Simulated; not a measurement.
## LiH (Fm-3m): heat capacity C_V against temperature, fitted and tested on a withheld row

The database entry behind the starting cell differs from later determinations by our own check (the deuteride, about 0.2 % short), so it need not match the best structure at ambient conditions.

System: LiH (Fm-3m), 1 Li and 1 H in the cell. Cell as run: a = 2.833, b = 2.833, c = 2.833 Å, angles 60.0, 60.0, 60.0°, 2 atoms. From the study “Lattice dynamics of LiH (Fm-3m)”.

Method: DFT PBE, scalar-relativistic, plane waves, PAW. Settings shared by all rows: cutoff 420 eV, 12×12×12 k-mesh, 4×4×4 q-mesh, fixed occupations. Without the field, the optical modes at Γ form one degenerate level at 585 cm⁻¹. With the macroscopic field of the longitudinal modes the top of the zone-centre spectrum lies at 1080 cm⁻¹, against 585 cm⁻¹ without it. These are harmonic frequencies at zero temperature: anharmonic shifts, linewidths and thermal expansion are left out.

Harmonic thermodynamic functions per atom, from the density of states. Interpolated from a 4×4×4 q mesh.

The table, with one value held back:

| temperature (K) | heat capacity C_V (J/mol-atom/K) |
| --- | --- |
| 0 | 0.00 |
| 50 | 0.33 |
| 100 | 3.00 |
| 200 | 9.09 |
| 300 | 13.69 |
| 400 | 16.93 |
| 500 | 19.11 |
| 600 | 20.56 |
| 700 | 21.56 |
| 800 | ? |
| 900 | 22.78 |
| 1000 | 23.16 |

Q: What heat capacity C_V should the row at temperature = 800 K hold? Fit a suitable law to the other rows.

**Law.** At high temperature the harmonic heat capacity approaches 3R as C_V = 3R (1 − Θ²/20T²), a straight line in 1/T², with Θ the second-moment Debye temperature. Only rows above 0.85 × 3R are used. In symbols, C_V = c0 + c1 (10⁴/T²), with heat capacity C_V in J/mol-atom/K.

**Fit.** Least squares on 3 rows: the means are 0.0142513 for 10⁴/T² and 22.5 for the value; the sums about the means are Sxx = 5.9609e-5 and Sxy = -0.00912664. So c1 = Sxy/Sxx = -153.109 and c0 = 22.5 − c1 × 0.0142513 = 24.682.

| temperature (K) | 10⁴/T² | computed | fit | computed − fit |
| --- | --- | --- | --- | --- |
| 700 | 0.020408 | 21.56 | 21.557 | 0.003 |
| 900 | 0.012346 | 22.78 | 22.792 | -0.012 |
| 1000 | 0.01 | 23.16 | 23.151 | 0.009 |

The intercept, 24.68, stands against 3R = 24.94 J/(mol K). From the slope, Θ = √(−20 × 10⁴ c1 / c0) = 1110 K. The 1/T⁴ term that the line leaves out flattens the slope, so this Θ is somewhat low.

**Prediction.** At temperature = 800 K, 10⁴/T² = 0.015625, so the law predicts 22.290 J/mol-atom/K. The computed value is 22.27 J/mol-atom/K, 0.020 below the prediction (0.1 % of it). The row lies between fitted rows, so this is an interpolation.

Cost of the run (DFPT phonons, PBE, LiH, 2 atoms, k-mesh 12×12×12, cutoff 420 eV, q-mesh 4×4×4): 22 s of wall time on 4 threads of Arm Neoverse V1, shared host.

[Hosts, paths, dates, database ids (printed as entryN), source tags and the programs' standing remarks are cut or masked in the printed files.]
